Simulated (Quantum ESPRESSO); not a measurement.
# Bands by layer and vacuum level of bilayer T-MgBr2, part 6 of 6

Aim: the bands that angle-resolved photoemission would see on bilayer T-MgBr2, and the vacuum level.

Quantum ESPRESSO 7.5; DFT, PBEsol, plane waves, ultrasoft GBRV pseudopotentials, scalar-relativistic (the session's first sound run).

So far. Step 2 (The crystal that the slab is cut from): At this level the gap is 4.12 eV on the k-mesh of the self-consistent run, which can miss the band edges.

### 9. With spin–orbit coupling

Level of this step: DFT, PBEsol, plane waves, norm-conserving PseudoDojo pseudopotentials, with spin-orbit coupling (Quantum ESPRESSO).

The bands are solved at chosen points on the fixed potential.

File bands.in:

```
&control
  calculation = 'bands'
  prefix = 'pes'
  outdir = './tmp'
  pseudo_dir = './pp'
  verbosity = 'high'
/
&system
  ibrav = 0
  nat = 6
  ntyp = 2
  ecutwfc = 84.0
  ecutrho = 336.0
  occupations = 'smearing'
  nbnd = 68
  smearing = 'fd'
  degauss = 0.00147
  noncolin = .true.
  lspinorb = .true.
/
&electrons
  conv_thr = 3.6e-08
  mixing_beta = 0.3
  electron_maxstep = 120
  mixing_mode = 'local-TF'
  diago_full_acc = .true.
/
ATOMIC_SPECIES
Br 79.9040 Br.upf
Mg 24.3050 Mg.upf
CELL_PARAMETERS angstrom
 3.810000230 0.000000000 0.000000000
 -1.905000110 3.299555450 0.000000000
 0.000000000 0.000000000 24.390002210
ATOMIC_POSITIONS crystal
Br 0.333333330 0.666666670 0.689750340
Mg 0.000000000 0.000000000 0.628166870
Br 0.666666670 0.333333330 0.566733790
Br 0.333333330 0.666666670 0.433266210
Mg 0.000000000 0.000000000 0.371833130
Br 0.666666670 0.333333330 0.310249660
K_POINTS crystal
61
 0.33333333 0.33333333 0.00000000 1
 0.31666667 0.31666667 0.00000000 1
 0.30000000 0.30000000 0.00000000 1
 0.28333333 0.28333333 0.00000000 1
 0.26666667 0.26666667 0.00000000 1
 0.25000000 0.25000000 0.00000000 1
 ! [... 53 more points ...]
 0.34166667 0.31666667 0.00000000 1
 0.33333333 0.33333333 0.00000000 1
```

Command:

```sh
OMP_NUM_THREADS=1 mpirun -n 4 pw.x -nk 4 -in bands.in > bands.out
```

The program printed:

```text
[banner, memory and clock lines left out]
Program PWSCF v.7.5 starts

          URL

     Atomic positions and unit cell read from directory:
     ./tmp/pes.save/

     Message from routine setup:
     using ibrav=0 with symmetry is DISCOURAGED, use correct ibrav instead

     G-vector sticks info

     bravais-lattice index     =            0
     lattice parameter (alat)  =       7.1999  a.u.
     unit-cell volume          =    2069.1352 (a.u.)^3
     number of atoms/cell      =            6
     number of atomic types    =            2
     number of electrons       =        48.00
     number of Kohn-Sham states=           68
     kinetic-energy cutoff     =      84.0000  Ry
     charge density cutoff     =     336.0000  Ry
     Exchange-correlation= PBESOL
                           (   1   4  10   8   0   0   0)
     Non magnetic calculation with spin-orbit

     celldm(1)=   7.199857  celldm(2)=   0.000000  celldm(3)=   0.000000
     celldm(4)=   0.000000  celldm(5)=   0.000000  celldm(6)=   0.000000

     crystal axes: (cart. coord. in units of alat)
               a(1) = (   1.000000   0.000000   0.000000 )
               a(2) = (  -0.500000   0.866025   0.000000 )
               a(3) = (   0.000000   0.000000   6.401575 )

     reciprocal axes: (cart. coord. in units 2 pi/alat)
               b(1) = (  1.000000  0.577351 -0.000000 )
               b(2) = (  0.000000  1.154701  0.000000 )
               b(3) = (  0.000000 -0.000000  0.156212 )

     PseudoPot. # 1 for Br read from file:
     ./pp/Br.upf
     Pseudo is Norm-conserving + core correction, Zval =  7.0
     Generated using ONCVPSP code by D. R. Hamann
     Using radial grid of 1110 points, 10 beta functions with:
                l(1) =   0
                l(2) =   0
                l(3) =   1
                l(4) =   1
                l(5) =   1
                l(6) =   1
                l(7) =   2
                l(8) =   2
                l(9) =   2
               l(10) =   2

     PseudoPot. # 2 for Mg read from file:
     ./pp/Mg.upf
     Pseudo is Norm-conserving, Zval = 10.0
     Generated using ONCVPSP code by D. R. Hamann
     Using radial grid of 1510 points,  6 beta functions with:
                l(1) =   0
                l(2) =   0
                l(3) =   1
                l(4) =   1
                l(5) =   1
                l(6) =   1

     atomic species   valence    mass     pseudopotential
     Br                7.00    79.90400     Br( 1.00)
     Mg               10.00    24.30500     Mg( 1.00)

     12 Sym. Ops., with inversion, found

                                    s                        frac. trans.

      isym =  1     identity

 cryst.   s( 1) = (     1          0          0      )
                  (     0          1          0      )
                  (     0          0          1      )

 cart.    s( 1) = (  1.0000000  0.0000000  0.0000000 )
                  (  0.0000000  1.0000000  0.0000000 )
                  (  0.0000000  0.0000000  1.0000000 )

      isym =  2     180 deg rotation - cart. axis [1,0,0]

 cryst.   s( 2) = (     1          0          0      )
                  (    -1         -1          0      )
                  (     0          0         -1      )

 cart.    s( 2) = (  1.0000000 -0.0000000  0.0000000 )
                  (  0.0000000 -1.0000000  0.0000000 )
                  (  0.0000000  0.0000000 -1.0000000 )

      isym =  3     120 deg rotation - cryst. axis [0,0,1]

 cryst.   s( 3) = (     0          1          0      )
                  (    -1         -1          0      )
                  (     0          0          1      )

 cart.    s( 3) = ( -0.5000000 -0.8660258  0.0000000 )
                  (  0.8660250 -0.5000000  0.0000000 )
                  (  0.0000000  0.0000000  1.0000000 )

      isym =  4     120 deg rotation - cryst. axis [0,0,-1]

 cryst.   s( 4) = (    -1         -1          0      )
                  (     1          0          0      )
                  (     0          0          1      )

 cart.    s( 4) = ( -0.5000000  0.8660258  0.0000000 )
                  ( -0.8660250 -0.5000000  0.0000000 )
                  (  0.0000000  0.0000000  1.0000000 )

      isym =  5     180 deg rotation - cryst. axis [0,1,0]

 cryst.   s( 5) = (    -1         -1          0      )
[...]
cart.    s( 5) = ( -0.5000000 -0.8660258  0.0000000 )
[...]
isym =  6     180 deg rotation - cryst. axis [1,1,0]

 cryst.   s( 6) = (     0          1          0      )
[...]
cart.    s( 6) = ( -0.5000000  0.8660258  0.0000000 )
[...]
isym =  7     inversion

 cryst.   s( 7) = (    -1          0          0      )
[...]
cart.    s( 7) = ( -1.0000000 -0.0000000  0.0000000 )
[...]
isym =  8     inv. 180 deg rotation - cart. axis [1,0,0]

 cryst.   s( 8) = (    -1          0          0      )
[...]
cart.    s( 8) = ( -1.0000000  0.0000000  0.0000000 )
[...]
isym =  9     inv. 120 deg rotation - cryst. axis [0,0,1]

 cryst.   s( 9) = (     0         -1          0      )
[...]
cart.    s( 9) = (  0.5000000  0.8660258  0.0000000 )
[...]
isym = 10     inv. 120 deg rotation - cryst. axis [0,0,-1]

 cryst.   s(10) = (     1          1          0      )
[...]
cart.    s(10) = (  0.5000000 -0.8660258  0.0000000 )
[...]
isym = 11     inv. 180 deg rotation - cryst. axis [0,1,0]

 cryst.   s(11) = (     1          1          0      )
                  (     0         -1          0      )
                  (     0          0          1      )

 cart.    s(11) = (  0.5000000  0.8660258  0.0000000 )
                  (  0.8660250 -0.5000000  0.0000000 )
                  (  0.0000000  0.0000000  1.0000000 )

      isym = 12     inv. 180 deg rotation - cryst. axis [1,1,0]

 cryst.   s(12) = (     0         -1          0      )
                  (    -1          0          0      )
                  (     0          0          1      )

 cart.    s(12) = (  0.5000000 -0.8660258  0.0000000 )
                  ( -0.8660250 -0.5000000  0.0000000 )
                  (  0.0000000  0.0000000  1.0000000 )

   Cartesian axes

     site n.     atom                  positions (alat units)
         1        Br     tau(   1) = (  -0.0000000   0.5773500   4.4154885  )
         2        Mg     tau(   2) = (   0.0000000   0.0000000   4.0212573  )
         3        Br     tau(   3) = (   0.5000000   0.2886750   3.6279889  )
         4        Br     tau(   4) = (  -0.0000000   0.5773500   2.7735861  )
[...]
k(   11) = (   0.1666667   0.2886753   0.0000000), wk =   0.0163934
        k(   12) = (   0.1500000   0.2598077   0.0000000), wk =   0.0163934
        k(   13) = (   0.1333333   0.2309402   0.0000000), wk =   0.0163934
        k(   14) = (   0.1166667   0.2020727   0.0000000), wk =   0.0163934
        k(   15) = (   0.1000000   0.1732052   0.0000000), wk =   0.0163934
        k(   16) = (   0.0833333   0.1443376   0.0000000), wk =   0.0163934
[...]
cryst. coord.
[...]
k(   54) = (   0.3916667   0.2166667   0.0000000), wk =   0.0163934
        k(   55) = (   0.3833333   0.2333333   0.0000000), wk =   0.0163934
        k(   56) = (   0.3750000   0.2500000   0.0000000), wk =   0.0163934
        k(   57) = (   0.3666667   0.2666667   0.0000000), wk =   0.0163934
        k(   58) = (   0.3583333   0.2833333   0.0000000), wk =   0.0163934
        k(   59) = (   0.3500000   0.3000000   0.0000000), wk =   0.0163934
        k(   60) = (   0.3416667   0.3166667   0.0000000), wk =   0.0163934
        k(   61) = (   0.3333333   0.3333333   0.0000000), wk =   0.0163934

     Dense  grid:   215021 G-vectors     FFT dimensions: (  45,  45, 270)

     Dynamical RAM for                 wfc:      55.82 MB

     Dynamical RAM for     wfc (w. buffer):      55.82 MB

     Dynamical RAM for           str. fact:       6.56 MB

     Dynamical RAM for           local pot:       0.00 MB

     Dynamical RAM for          nlocal pot:      67.32 MB

     Dynamical RAM for                qrad:       7.71 MB

     Dynamical RAM for          rho,v,vnew:      89.43 MB

     Dynamical RAM for           G-vectors:      13.94 MB

     Dynamical RAM for          h,s,v(r/c):       0.85 MB

     Dynamical RAM for          <psi|beta>:       0.34 MB

     Dynamical RAM for                 psi:     111.65 MB

     Dynamical RAM for                hpsi:     111.65 MB

     Dynamical RAM for      wfcinit/wfcrot:      83.84 MB

     The potential is recalculated from file :
     ./tmp/pes.save/charge-density

     Starting wfcs are   52 randomized atomic wfcs +   16 random wfcs

     Band Structure Calculation
     Davidson diagonalization with overlap

     Computing kpt #:     1  of    16 on this pool
     c_bands:  1 eigenvalues not converged

     Computing kpt #:     2  of    16 on this pool

     Computing kpt #:     3  of    16 on this pool

     Computing kpt #:     4  of    16 on this pool

     Computing kpt #:     5  of    16 on this pool

     Computing kpt #:     6  of    16 on this pool

     Computing kpt #:     7  of    16 on this pool
     c_bands:  2 eigenvalues not converged

     Computing kpt #:     8  of    16 on this pool
     c_bands:  1 eigenvalues not converged

     Computing kpt #:     9  of    16 on this pool

     Computing kpt #:    10  of    16 on this pool

     Computing kpt #:    11  of    16 on this pool

     Computing kpt #:    12  of    16 on this pool

     Computing kpt #:    13  of    16 on this pool

     Computing kpt #:    14  of    16 on this pool

     Computing kpt #:    15  of    16 on this pool

     Computing kpt #:    16  of    16 on this pool
     c_bands:  1 eigenvalues not converged

     ethr =  7.50E-11,  avg # of iterations = 65.5

     End of band structure calculation

          k = 0.3333 0.5774 0.0000 ( 26850 PWs)   bands (ev):

   -76.0499 -76.0499 -76.0499 -76.0499 -43.1853 -43.1853 -43.1853 -43.1853
   -42.8977 -42.8977 -42.8977 -42.8977 -42.8971 -42.8971 -42.8971 -42.8971
   -15.1825 -15.1825 -15.1823 -15.1823 -15.1575 -15.1575 -15.1573 -15.1573
    -5.2961  -5.2961  -5.2009  -5.2009  -4.9055  -4.9055  -4.7257  -4.7257
    -4.7154  -4.7154  -4.5173  -4.5173  -4.1203  -4.1203  -3.9706  -3.9706
    -3.0842  -3.0842  -3.0114  -3.0114  -2.7946  -2.7946  -2.6983  -2.6983
     3.9436   3.9436   4.3932   4.3932   5.5300   5.5300   5.5565   5.5565
     6.1735   6.1735   6.2299   6.2299   6.9326   6.9326   7.4868   7.4868
     7.6776   7.6776   7.7315   7.7315

          k = 0.3167 0.5485 0.0000 ( 26864 PWs)   bands (ev):

   -76.0499 -76.0499 -76.0499 -76.0499 -43.1853 -43.1853 -43.1853 -43.1853
   -42.8977 -42.8977 -42.8977 -42.8977 -42.8971 -42.8971 -42.8971 -42.8971
   -15.1966 -15.1966 -15.1874 -15.1874 -15.1525 -15.1525 -15.1513 -15.1513
    -5.3069  -5.3069  -5.2292  -5.2292  -4.8975  -4.8975  -4.7335  -4.7335
    -4.6837  -4.6837  -4.5066  -4.5066  -4.0912  -4.0912  -3.9422  -3.9422
    -3.1218  -3.1218  -2.9763  -2.9763  -2.8047  -2.8047  -2.6882  -2.6882
     3.9483   3.9483   4.3776   4.3776   5.4969   5.4969   5.5890   5.5890
     6.1523   6.1523   6.2277   6.2277   6.8841   6.8841   7.4315   7.4315
     7.5979   7.5979   7.6921   7.6921

          k = 0.3000 0.5196 0.0000 ( 26866 PWs)   bands (ev):

[...]
7.4439   7.4439   7.5740   7.5740

          k = 0.2833 0.4907 0.0000 ( 26848 PWs)   bands (ev):

[...]
7.3016   7.3016   7.4134   7.4134

          k = 0.2667 0.4619 0.0000 ( 26850 PWs)   bands (ev):

[...]
7.2395   7.2395   7.2612   7.2612

          k = 0.2500 0.4330 0.0000 ( 26829 PWs)   bands (ev):

[...]
7.1254   7.1254   7.2284   7.2284

          k = 0.2333 0.4041 0.0000 ( 26853 PWs)   bands (ev):

[...]
7.0014   7.0014   7.1557   7.1557

          k = 0.2167 0.3753 0.0000 ( 26909 PWs)   bands (ev):

[...]
6.8134   6.8134   6.9789   6.9789

          k = 0.2000 0.3464 0.0000 ( 26897 PWs)   bands (ev):

[...]
6.5665   6.5665   6.8286   6.8286

          k = 0.1833 0.3175 0.0000 ( 26917 PWs)   bands (ev):

[...]
6.3235   6.3235   6.7087   6.7087

          k = 0.1667 0.2887 0.0000 ( 26925 PWs)   bands (ev):

[...]
6.2571   6.2571   6.6337   6.6337

          k = 0.1500 0.2598 0.0000 ( 26949 PWs)   bands (ev):

[...]
6.2576   6.2576   6.5694   6.5694

          k = 0.1333 0.2309 0.0000 ( 26943 PWs)   bands (ev):

[...]
6.2193   6.2193   6.5878   6.5878

          k = 0.1167 0.2021 0.0000 ( 26971 PWs)   bands (ev):

[...]
6.1606   6.1606   6.6781   6.6781

          k = 0.1000 0.1732 0.0000 ( 26979 PWs)   bands (ev):

[...]
6.1328   6.1328   6.7987   6.7987

          k = 0.0833 0.1443 0.0000 ( 26973 PWs)   bands (ev):

[...]
6.1628   6.1628   6.8487   6.8487

[...]
6.9177   6.9177   7.2015   7.2015

          k = 0.4500 0.3753 0.0000 ( 26854 PWs)   bands (ev):

[...]
6.8609   6.8609   7.1058   7.1058

          k = 0.4417 0.3897 0.0000 ( 26854 PWs)   bands (ev):

[...]
6.8270   6.8270   7.0396   7.0396

          k = 0.4333 0.4041 0.0000 ( 26854 PWs)   bands (ev):

[...]
6.7670   6.7670   7.0202   7.0202

          k = 0.4250 0.4186 0.0000 ( 26854 PWs)   bands (ev):

[...]
6.7529   6.7529   7.0337   7.0337

          k = 0.4167 0.4330 0.0000 ( 26862 PWs)   bands (ev):

[...]
6.8086   6.8086   7.0651   7.0651

          k = 0.4083 0.4474 0.0000 ( 26866 PWs)   bands (ev):

[...]
6.9018   6.9018   7.1092   7.1092

          k = 0.4000 0.4619 0.0000 ( 26852 PWs)   bands (ev):

[...]
-5.4788  -5.4788  -5.4753  -5.4753  -5.0221  -5.0221  -4.8439  -4.8439
    -4.2587  -4.2587  -4.2006  -4.2006  -3.7429  -3.7429  -3.6789  -3.6789
    -3.1647  -3.1647  -2.9270  -2.9270  -2.7936  -2.7936  -2.6541  -2.6541
     3.8770   3.8770   4.0245   4.0245   5.2565   5.2565   5.5560   5.5560
     5.7634   5.7634   5.8624   5.8624   6.3950   6.3950   6.6229   6.6229
     7.0176   7.0176   7.1654   7.1654

          k = 0.3917 0.4763 0.0000 ( 26848 PWs)   bands (ev):

   -76.0499 -76.0499 -76.0499 -76.0499 -43.1853 -43.1853 -43.1853 -43.1853
   -42.8978 -42.8978 -42.8978 -42.8978 -42.8969 -42.8969 -42.8969 -42.8969
   -15.2425 -15.2425 -15.2229 -15.2229 -15.1478 -15.1478 -15.1380 -15.1380
[... further rows ...]
```

Run time: 16 min. Hardware: 4 MPI ranks of Intel Xeon Platinum 8375C at 2.90GHz (Ice Lake), shared host.

This step gave:

| Item | Value |
| --- | --- |
| gap on the path | 4.453 eV |
| least direct gap on the path | 4.453 eV |
| valence top on path | -1.00e-4 eV |

Electronic bands along the path, in eV, zero at the valence-band maximum; v1 is the highest filled band, c1 the lowest empty one:

```csv
point,v4,v3,v2,v1
K,-0.75,-0.75,-0.66,-0.66
halfway,-0.50,-0.50,-0.32,-0.32
Γ,-0.04,-0.04,0.00,0.00
halfway,-0.37,-0.37,-0.22,-0.22
M,-0.57,-0.57,-0.51,-0.51
halfway,-0.72,-0.72,-0.61,-0.61
K,-0.75,-0.75,-0.66,-0.66
```

### 10. Summary of results

| Property | Result |
| --- | --- |
| ionisation potential | 7.33 eV |
| electron affinity (Kohn–Sham) | 2.70 eV |

The valence top of bilayer T-MgBr2 lies 7.33 eV below the vacuum and the lowest empty level 2.70 eV without spin–orbit coupling (7.15 and 2.70 eV with it). The gap on the path is direct at Γ. The scalar-relativistic gap is 0.52 eV wider than in the crystal as given, the usual direction, since the bands that disperse along the stacking narrow in few sheets; relaxation of the sheet may add to it. The in-plane lattice is the parent's, not this functional's own, and band edges are sensitive to such strain. The affinity uses the Kohn–Sham gap, which is too small, so the true affinity is lower and the true ionisation potential usually higher.

[Logs are printed without paths, hosts, clocks, repeated set-up lines and the standing remarks that a program may print on its own settings, such as how far it seeks lower states.]

[Hosts, paths, dates, database ids (printed as entryN), source tags and the programs' standing remarks are cut or masked in the printed files.]

[Maps of the electrostatic potential energy from the unnamed code leave out the sawtooth potential of an applied field or a dipole correction, so their vacuum need not be flat; work functions include it.]
